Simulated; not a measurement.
**KCdF3 (Pm-3m): phonons and vibrational spectra**

The structure is cubic, space group Pm-3m (No. 221). Conventional cell: a = 4.385 Å, b = 4.385 Å, c = 4.385 Å, α = 90.00°, β = 90.00°, γ = 90.00°. Nearest to K lie 12 F at 3.10 Å. Nearest to Cd lie 6 F at 2.19 Å. Nearest to F lie 2 Cd at 2.19 Å and 4 K at 3.10 Å. Farther neighbours and most contacts between anions are not listed.

```xyz
5
Lattice="4.3854 0.0000 0.0000 0.0000 4.3854 0.0000 0.0000 0.0000 4.3854" Properties=species:S:1:pos:R:3 pbc="T T T"
K     0.0000    0.0000    0.0000
Cd    2.1927    2.1927    2.1927
F     0.0000    2.1927    2.1927
F     2.1927    0.0000    2.1927
F     2.1927    2.1927    0.0000
```

```yaml
method: DFT PBEsol, scalar-relativistic, plane waves, PAW; PAW set soft_1
program: unnamed code
settings_of_one_run: cutoff 420 eV, 8×8×8 k-mesh, 4×4×4 q-mesh, fixed occupations, PAW set soft 1
cost: 2 runs, 18 min in all on 4 threads of Arm Neoverse V1, shared host (the runs of this entry)
notes: The program’s warnings: vibrations at or below zero. The PAW files were made for PBE and serve the other functionals too. With the macroscopic field of the longitudinal modes the top of the zone-centre spectrum lies at 485 cm⁻¹, against 427 cm⁻¹ without it. These are harmonic frequencies at zero temperature: anharmonic shifts, linewidths and thermal expansion are left out.
space_group_within_0p01_a: Pm-3m
volume_per_atom: 16.9 Å³
gap_on_the_k_mesh: 2.96 eV
highest_optical_mode_at_the_zone_centre_no_lo_to_term: 427 cm⁻¹
top_of_the_zone_centre_spectrum_with_the_field: 485 cm⁻¹
lowest_optical_zone_centre_mode: -42.3 cm⁻¹
mean_high_frequency_dielectric_constant: 2.37
largest_born_charge_third_of_the_trace: 2.32 e
lowest_mode_on_the_q_mesh_acoustic_modes_at_gamma_apart: -97.6 cm⁻¹
highest_frequency_on_the_path_or_at_a_solved_wavevector: 509 cm⁻¹
imaginary_modes_on_the_4x4x4_q_mesh: yes
```

Modes are clearly imaginary (beyond 10i cm⁻¹) at 10 of the 10 irreducible wavevectors, most at q = (-0.5, -0.5, -0.5) (97.6i cm⁻¹), so this structure is not a minimum of the energy. Without the field, the optical modes at Γ span -42 to 427 cm⁻¹ (negative means imaginary).

[Logs are printed without paths, hosts, clocks, repeated set-up lines and the standing remarks that a program may print on its own settings, such as how far it seeks lower states.]

[Hosts, paths, dates, database ids (printed as entryN), source tags and the programs' standing remarks are cut or masked in the printed files.]
